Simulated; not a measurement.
## BN (F-43m): modes against biaxial strain in the (111) plane

Wanted: the shifts of the zone-centre modes of BN (F-43m) with strain.

Program: an electronic-structure code. Level of theory: DFT LDA, scalar-relativistic, plane waves, PAW; PAW set soft_1. Results are calculated unless marked as measured.

**1. Starting point**

The structure is cubic, space group F-43m (No. 216). Conventional cell: a = 3.626 Å, b = 3.626 Å, c = 3.626 Å, α = 90.00°, β = 90.00°, γ = 90.00°. Nearest to B lie 4 N at 1.57 Å. Nearest to N lie 4 B at 1.57 Å. Farther neighbours and most contacts between anions are not listed.

**2. A rough relaxation first**

The start is far from rest, so a relaxation with loose tolerances brings it close first.

input.yaml reads:

```yaml
crystal:
  lattice:
    - [0.0, 1.813001, 1.813001]
    - [1.813001, 0.0, 1.813001]
    - [1.813001, 1.813001, 0.0]
  atoms:
    - { symbol: B, position: [0.0, 0.0, 0.0] }
    - { symbol: "N", position: [0.25, 0.25, 0.25] }
kpoints:
  mp_grid: { grid: [10, 10, 10] }
hamiltonian:
  xc: lda
  pseudopotentials: { kind: paw, paw: { folder: soft_1 }, xc_functional: pbe }
scf:
  occupations: { method: gaussian, width: 0.1 }
output:
  forces: true
  stress: true
  eigenvalues: true
relax:
  adjacent_minimum: "off"
  f_tol: 0.05
  max_steps: 80
  cell: { stress_tol: 0.5 }
```

Launch:

```console
> dft run input.yaml --threads 4 --pin off --max-ram 10240MiB --backend cpu --events-out ev --progress --plain --runs-dir out
```

Numbers of over 12 decimals in the logs are rounded to 6 here.

Output:

```text
The last accepted step is kept in <dir> (removed where the run ends without a failure and the disk answers)
Engine: dft, x86_64-unknown-linux-gnu
Pseudopotentials: kind: paw
Pseudopotential: B, paw, valence charge 3, recommended cutoff 420 eV (normal), soft_1/B.paw
Pseudopotential: N, paw, valence charge 5, recommended cutoff 420 eV (normal), soft_1/N.paw
Functional definition: SPW92
[...]
--- Relaxed structure (3 steps of the walk, 3 accepted, 1 SCFs on fresh bases) ---
  F+E_penalty+E_count = -526.47115649 eV   max|allowed force component| = 1.203e-16 eV/Å   (the final SCF, on the basis selected at the relaxed cell)
  cell:  # Å, volume = 11.4695 Å³
    - [0, 1.789941, 1.789941]
    - [1.789941, 0, 1.789941]
    - [1.789941, 1.789941, 0]
  atoms:
    - { symbol: B, position: [0, 0, 0] }
    - { symbol: N, position: [0.250000, 0.250000, 0.250000] }
[key lines of the parts left out:]
SCF converged after 4 iterations
Free energy (F): -526.471156 eV
Fermi energy:    13.583191 eV
P = ⅓ Tr σ = -0.0251 GPa (-0.251 kbar)
```

Wall time 3.4 s (4 threads of AMD EPYC (Zen 3), shared host); peak memory 0.28 GiB.

Step by step:

```csv
step,energy less that of the first step (eV),largest force component (eV/Å),pressure (GPa),volume (Å³)
1,0.0000,0.0000,-14.38,11.92
2,-0.0182,0.0000,-6.15,11.66
3,-0.0226,0.0000,0.30,11.47
4*,-0.0208,0.0000,-0.03,11.47
```

Relaxation steps marked * repeat the geometry before them on a plane-wave basis chosen anew for their cell, so energy and pressure can jump there.

Forces are held to the 24 operations that the run works with; a distortion that breaks them can't arise in this run.

```csv
"conventional cell, symmetrised",before,after,change
a (Å),3.626,3.580,-1.3 %
b (Å),3.626,3.580,-1.3 %
c (Å),3.626,3.580,-1.3 %
volume (Å³/atom),5.96,5.73,-3.8 %
```

Final coordinates:

```
B N
1.0
     0.00000    1.78994    1.78994
     1.78994    0.00000    1.78994
     1.78994    1.78994    0.00000
B N
1 1
Cartesian
  0.0000 0.0000 0.0000
  0.8950 0.8950 0.8950
```

This step gave:

| Property | Result |
| --- | --- |
| pressure | -0.02512 GPa |
| gap on the k-mesh | 4.389 eV |
| volume per atom | 5.735 Å³ |

In this step the volume went from 5.96 to 5.73 Å³/atom.

**3. Relaxation**

Harmonic phonons are second derivatives at a point where the forces vanish, and they are wanted at zero stress, so atoms and cell are relaxed first.

input.yaml, the sections that differ from step 2:

```yaml
crystal:
  lattice:
    - [0.0, 1.7899407144, 1.7899407144]
    - [1.7899407144, 0.0, 1.7899407144]
    - [1.7899407144, 1.7899407144, 0.0]
  atoms:
    - { symbol: B, position: [0.0, 0.0, 0.0] }
    - { symbol: "N", position: [0.25, 0.25, 0.25] }
kpoints:
  mp_grid: { grid: [12, 12, 12] }
scf:
  occupations: { method: gaussian, width: 0.02 }
relax:
  adjacent_minimum: "off"
  f_tol: 0.005
  max_steps: 80
  cell: { stress_tol: 0.05 }
# hamiltonian, output: as in step 2
```

Output:

```text
[...]
Crystal: 2 atoms, lattice volume = 11.470 Å³
Basis set: ecut = 420 eV, 229 PW (Γ)
Bands: 8, of which v1, the nominal top of the filled ones, is band 4 counted from 1 (3 counted from 0)
Symmetry: 24 space group operations
[...]
k-points: 72 of 1728 (time reversal used)
[...]
P = ⅓ Tr σ = -0.0183 GPa (-0.183 kbar)
--- Band table (eV; the first three rows and the last of 72) ---
[...]
--- Relaxed structure (1 steps of the walk, 1 accepted, 1 SCFs on fresh bases) ---
[...]
cell:  # Å, volume = 11.4695 Å³
    - [0.0, 1.7899407144, 1.7899407144]
    - [1.7899407144, 0.0, 1.7899407144]
    - [1.7899407144, 1.7899407144, 0.0]
  atoms:
    - { symbol: B, position: [0.0, 0.0, 0.0] }
    - { symbol: N, position: [0.250000, 0.250000, 0.250000] }
[key lines of the parts left out:]
SCF converged after 2 iterations
Free energy (F): -526.471162 eV
Fermi energy:    13.583180 eV
```

Wall time 2.4 s (4 threads); peak memory 0.29 GiB; 4.6 s of CPU time.

Little changed from the start: no atom moved by 0.005 Å and no cell edge by 0.1 %.

Numbers from this step:

```
pressure : -0.01829 GPa
```

In this step the volume went from 5.73 to 5.73 Å³/atom.

**4. Tight relaxation**

Phonons need small forces and stress, so the relaxation is finished with tight tolerances on 12×12×12 k points.

input.yaml, as its differences from that of step 3:

```diff
@@ -14,3 +14,3 @@
 scf:
-  occupations: { method: gaussian, width: 0.02 }
+  occupations: { method: fixed }
 output:
@@ -21,4 +21,4 @@
   adjacent_minimum: "off"
-  f_tol: 0.005
-  max_steps: 80
-  cell: { stress_tol: 0.05 }
+  f_tol: 0.001
+  max_steps: 60
+  cell: { stress_tol: 0.01 }
```

Output:

```text
[...]
Crystal: 2 atoms, lattice volume = 11.470 Å³
Basis set: ecut = 420 eV, 229 PW (Γ)
Bands: 8, of which v1, the nominal top of the filled ones, is band 4 counted from 1 (3 counted from 0)
Symmetry: 24 space group operations
[...]
k-points: 72 of 1728 (time reversal used)
[...]
-0.000000       0.000000      -0.007876
  P = ⅓ Tr σ = -0.0079 GPa (-0.079 kbar)
--- Band table (eV; the first three rows and the last of 72) ---
[...]
--- Relaxed structure (2 steps of the walk, 2 accepted, 1 SCFs on fresh bases) ---
[...]
cell:  # Å, volume = 11.4692 Å³
    - [0, 1.789925, 1.789925]
    - [1.789925, 0, 1.789925]
    - [1.789925, 1.789925, 0]
  atoms:
    - { symbol: B, position: [0, 0, 0] }
    - { symbol: N, position: [0.25, 0.25, 0.25] }
[key lines of the parts left out:]
SCF converged after 4 iterations
Free energy (F): -526.471163 eV
Fermi energy:    11.389182 eV
```

Wall time 3.4 s (4 threads); peak memory 0.29 GiB; 6 s of CPU time.

Little changed from the start: no atom moved by 0.005 Å and no cell edge by 0.1 %.

This step gave:

```yaml
pressure: -0.007876 GPa
```

The forces vanish by symmetry and the pressure is -0.008 GPa, within the tolerances set. The cell now holds 5.73 Å³/atom.

**5. Modes at rest**

The modes at rest are the reference of the series, and the response to a field gives the dielectric tensor and the Born charges.

input.yaml, the sections that differ from step 4:

```yaml
crystal:
  lattice:
    - [0.0, 1.7899253154, 1.7899253154]
    - [1.7899253154, 0.0, 1.7899253154]
    - [1.7899253154, 1.7899253154, 0.0]
  atoms:
    - { symbol: B, position: [0.0, 0.0, 0.0] }
    - { symbol: "N", position: [0.25, 0.25, 0.25] }
output:
  eigenvalues: true
phonons:
  method: dfpt
  dielectric: true
  rigid_motions: translations
# kpoints, hamiltonian, scf: as in step 4
# relax: removed
```

Output:

```text
[...]
Crystal: 2 atoms, lattice volume = 11.469 Å³
Basis set: ecut = 420 eV, 229 PW (Γ), exchange–correlation on 36×36×36 points (8 copies of the dense FFT grid, shifted against one another)
Bands: 8, of which v1, the nominal top of the filled ones, is band 4 counted from 1 (3 counted from 0)
Symmetry: 24 space group operations
k-points: 280 of 1728 (irreducible under 4 space group operations, time reversal used)
[...]
SCF iter   1: F=—  HF=-527.250170 eV  |F-HF|=—  |Δ(HF+E_count)|=         —  Δρ=1.50e-1  dr2=2.05e0  ethr=3.10e-3  ⟨swp⟩=3.9  Hψ=12707  notcnv=0  defer=440
[...]
SCF iter   7: F=-526.471164 eV  HF=-526.471164 eV  |F-HF|=1.06e-11  |Δ(HF+E_count)|=  6.28e-11  Δρ=6.78e-7  dr2=2.79e-11  ethr=1.25e-12  ⟨swp⟩=5.5  Hψ=13491  notcnv=0
SCF 1 converged in 7 iterations: F = -526.471164 eV  dr2 = 2.79e-11
[...]
NSCF: frozen V_eff on 1 k-points
DFPT response loops at Γ: preconditioner auto → none (the input reference at scf.mixing.eps_inf says where Resta's filter doesn't serve); β = 0.50; Broyden in place of MSR1
SCF converged after 7 iterations
Free energy (F): -526.471164 eV
[...]
Internal energy: -526.471164 eV  (E = F + TS)
E sigma→0 (E₀):  -526.471164 eV
Fermi energy:    11.389176 eV
[...]
--- Band table (eV; the first three rows and the last of 280) ---
[...]
--- Phonons (Γ-DFPT): 2 representative perturbations + reference, on 280 of 1728 k-points (Σ response iterations 6) ---
  k mesh reduced under 4 symmetry operations, with k and −k counted as one. Each operation leaves every solved perturbation unchanged. A smaller set is not considered because the run solves the response to a homogeneous field
  ASR residual: 9.133e-5 → 0.000e0 eV/Å²; symmetrization residual: 2.751e-7 eV/Å²
  ASR residual per site (eV/Å²): 9.13e-5 4.82e-5
  Γ frequencies (cm⁻¹): 0.00 0.00 0.00 1066.73 1066.73 1066.73
  ε∞ (high-frequency dielectric tensor):
        4.566096     0.000000    -0.000000
       -0.000000     4.566096     0.000000
        0.000000     0.000000     4.566096
  ε⁰ (static dielectric tensor: ions relaxed, cell fixed):
        6.743989     0.000000    -0.000000
       -0.000000     6.743989     0.000000
        0.000000     0.000000     6.743989
  ε⁰ − ε∞ (ionic part):
        2.177893    -0.000000     0.000000
       -0.000000     2.177893     0.000000
        0.000000     0.000000     2.177893
  softest optical mode at Γ: 1066.73 cm⁻¹; the repairs (sum rule, projections) moved no ω² at Γ by more than (1.53 cm⁻¹)²
  Born effective charges Z* (e; rows j = field, columns β = displacement):
    site 0:
         1.87732   -0.00000    0.00000
         0.00000    1.87732    0.00000
         0.00000   -0.00000    1.87732
    site 1:
        -1.87732    0.00000   -0.00000
        -0.00000   -1.87732   -0.00000
        -0.00000    0.00000   -1.87732
  Z* charge neutrality: 5.661e-7 e pre-enforcement
  k-mesh period / interband length: 30.4 Å / 1.29 Å = 23.53 at k = (0.0000, -0.5000, -0.5000), direct gap 9.462 eV — 14 or more, which is no proof of convergence
  optical modes at Γ without the LO–TO term, one row a degenerate level:
      ω (cm⁻¹)  modes    IR ((D/Å)²/amu)
       1066.73      3            39.9797
  optical modes at Γ + LO–TO along q̂ = [1.0000, 0.0000, 0.0000]:
      ω (cm⁻¹)  modes    IR ((D/Å)²/amu)
       1066.73      2            26.6531
       1296.40      1            13.3266
  optical modes at Γ + LO–TO along q̂ = [0.0000, 1.0000, 0.0000]:
      ω (cm⁻¹)  modes    IR ((D/Å)²/amu)
       1066.73      2            26.6531
       1296.40      1            13.3266
  optical modes at Γ + LO–TO along q̂ = [0.0000, 0.0000, 1.0000]:
      ω (cm⁻¹)  modes    IR ((D/Å)²/amu)
       1066.73      2            26.6531
       1296.40      1            13.3266
```

Wall time 8.6 s (4 threads); peak memory 0.39 GiB.

Reading the cycles: dr2 is the Hartree energy of the density residual (eV), the measure of convergence; HF is the Harris–Foulkes estimate of the energy, which meets the free energy F at convergence.

This step gave:

```yaml
sum_rule_residual_before_enforcement: 9.13e-5 eV/Å²
miss_of_the_charge_sum_rule: 5.66e-7 e
point_group: -43m
highest_optical_mode_at_the_zone_centre_no_lo_to_term: 1067 cm⁻¹
lowest_optical_zone_centre_mode: 1067 cm⁻¹
mean_high_frequency_dielectric_constant: 4.566
largest_born_charge_third_of_the_trace: 1.877 e
mean_static_dielectric_constant: 6.744
top_of_the_zone_centre_spectrum_with_the_field: 1296 cm⁻¹
```

Without the LO-TO term. Patterns of degenerate modes are one choice out of their space. The modes at Γ (shares of kinetic energy by element, %):

```
mode  frequency (cm⁻¹)  symmetry  B %  N %
   1               0.0  acoustic   44   56
   2               0.0  acoustic   44   56
   3               0.0  acoustic   44   56
   4            1066.7        T2   56   44
   5            1066.7        T2   56   44
   6            1066.7        T2   56   44
```

Displacements in mode 4 (1066.7 cm⁻¹), the largest set to 1:
```
B1   0.00  1.00  0.06
N2   0.00 -0.77 -0.04
```

Optical modes at the zone centre, without and with the macroscopic field of the longitudinal modes; each column is sorted by frequency, so a row need not hold one and the same mode. Modes with and without the field, by row:

```
rank among optical modes  no field (cm⁻¹)  q along (1, 0, 0) (cm⁻¹)
                       1             1067                      1067
                       2             1067                      1067
                       3             1067                      1296
```

Born charge (rows field, columns displacement) (e), principal values of the symmetric part by kind of site:

```
atom  atoms with these values    low  middle   high   mean
  B1                        1   1.88    1.88   1.88   1.88
  N2                        1  -1.88   -1.88  -1.88  -1.88
```

In full for N2:

```
-1.88  0.00  0.00
 0.00 -1.88  0.00
 0.00  0.00 -1.88
```

High-frequency dielectric tensor:

```
4.57 0.00 0.00
0.00 4.57 0.00
0.00 0.00 4.57
```

Static dielectric tensor (ions relaxed, fixed cell):

```
6.74 0.00 0.00
0.00 6.74 0.00
0.00 0.00 6.74
```

Transverse modes. Infrared lines, with heights relative to the strongest:

```csv
position (cm⁻¹),label,relative intensity
1067,T2,100
```

Before it was imposed, the acoustic sum rule was missed by 9.1e-5 eV/Å² and the charge sum rule by 5.7e-7 e. Small misses are needed for a sound result but don't prove that mesh and cutoff are converged. The lowest optical mode is real, 1067 cm⁻¹.

**6. A member of the series: biaxial strain of +4 % in the (111) plane**

The cell takes a biaxial strain of +4 % in the (111) plane. The strained lengths are held, while the rest of the cell and the atoms relax.

input.yaml, the sections that differ from step 5:

```yaml
crystal:
  lattice:
    - [-0.0534490316, 1.8080732964, 1.8080732964]
    - [1.8080732964, -0.0534490316, 1.8080732964]
    - [1.8080732964, 1.8080732964, -0.0534490316]
  atoms:
    - { symbol: B, position: [-0.0001924051, -0.0001924051, -0.0001924051] }
    - { symbol: "N", position: [0.2501924051, 0.2501924051, 0.2501924051] }
  conventional_axes: [[-1, 1, 0], [0, -1, 1], [1, 1, 1]]
output:
  forces: true
  stress: true
  eigenvalues: true
relax:
  adjacent_minimum: "off"
  f_tol: 0.001
  max_steps: 60
  cell: { stress_tol: 0.01, fix: [a, b, gamma] }
# kpoints, hamiltonian, scf: as in step 5
# phonons: removed
```

Output:

```text
[...]
Crystal: 2 atoms, lattice volume = 12.346 Å³
Basis set: ecut = 420 eV, 253 PW (Γ)
Bands: 8, of which v1, the nominal top of the filled ones, is band 4 counted from 1 (3 counted from 0)
Symmetry: 6 space group operations
[...]
k-points: 189 of 1728 (time reversal used)
[...]
--- Band table (eV; the first three rows and the last of 189) ---
[...]
--- Relaxed structure (6 steps of the walk, 6 accepted, 2 SCFs on fresh bases) ---
[...]
cell:  # Å, volume = 12.3267 Å³
    - [-0.055272, 1.806250, 1.806250]
    - [1.806250, -0.055272, 1.806250]
    - [1.806250, 1.806250, -0.055272]
  atoms:
    - { symbol: B, position: [-0.000196729, -0.000196729, -0.000196729] }
    - { symbol: N, position: [0.250197, 0.250197, 0.250197] }
[key lines of the parts left out:]
SCF converged after 4 iterations
Free energy (F): -526.356692 eV
Fermi energy:    10.327235 eV
P = ⅓ Tr σ = -24.4967 GPa (-244.967 kbar)
```

Run time: 11 s. Hardware: 4 threads; peak memory 0.33 GiB.

Step by step:

| step | energy less that of the first step (eV) | largest force component (eV/Å) | pressure (GPa) | volume (Å³) |
| --- | --- | --- | --- | --- |
| 1 | 0.0000 | 0.0042 | -25.03 | 12.35 |
| 2 | -0.0002 | 0.0124 | -24.60 | 12.33 |
| 3 | -0.0002 | 0.0079 | -24.54 | 12.33 |
| 4 | -0.0002 | 0.0003 | -24.49 | 12.33 |
| 5 | -0.0002 | 0.0000 | -24.50 | 12.33 |
| 6* | -0.0001 | 0.0001 | -24.51 | 12.33 |
| 7 | -0.0001 | 0.0000 | -24.50 | 12.33 |
| 8* | -0.0001 | 0.0000 | -24.50 | 12.33 |

Relaxation steps marked * repeat the geometry before them on a plane-wave basis chosen anew for their cell, so energy and pressure can jump there.

The run keeps the 6 symmetry operations that it works with, so distortions that break them were not tested.

```csv
"conventional cell, symmetrised",before,after,change
a (Å),2.633,2.633,+0.0 %
b (Å),2.633,2.633,+0.0 %
c (Å),6.171,6.161,-0.2 %
volume (Å³/atom),6.17,6.16,-0.2 %
```

Final coordinates:

```xyz
2
Lattice="-0.0553 1.8063 1.8063 1.8063 -0.0553 1.8063 1.8063 1.8063 -0.0553" Properties=species:S:1:pos:R:3 pbc="T T T"
B    -0.0007   -0.0007   -0.0007
N     0.8900    0.8900    0.8900
```

Numbers from this step:

```
pressure          : -24.50 GPa
gap on the k-mesh : 4.160 eV
volume per atom   : 6.163 Å³
```

The largest force component left is 0.0090 meV/Å.

(Continued in part 2 of 2.)

[Logs are printed without paths, hosts, clocks, repeated set-up lines and the standing remarks that a program may print on its own settings, such as how far it seeks lower states.]

[Hosts, paths, dates, database ids (printed as entryN), source tags and the programs' standing remarks are cut or masked in the printed files.]
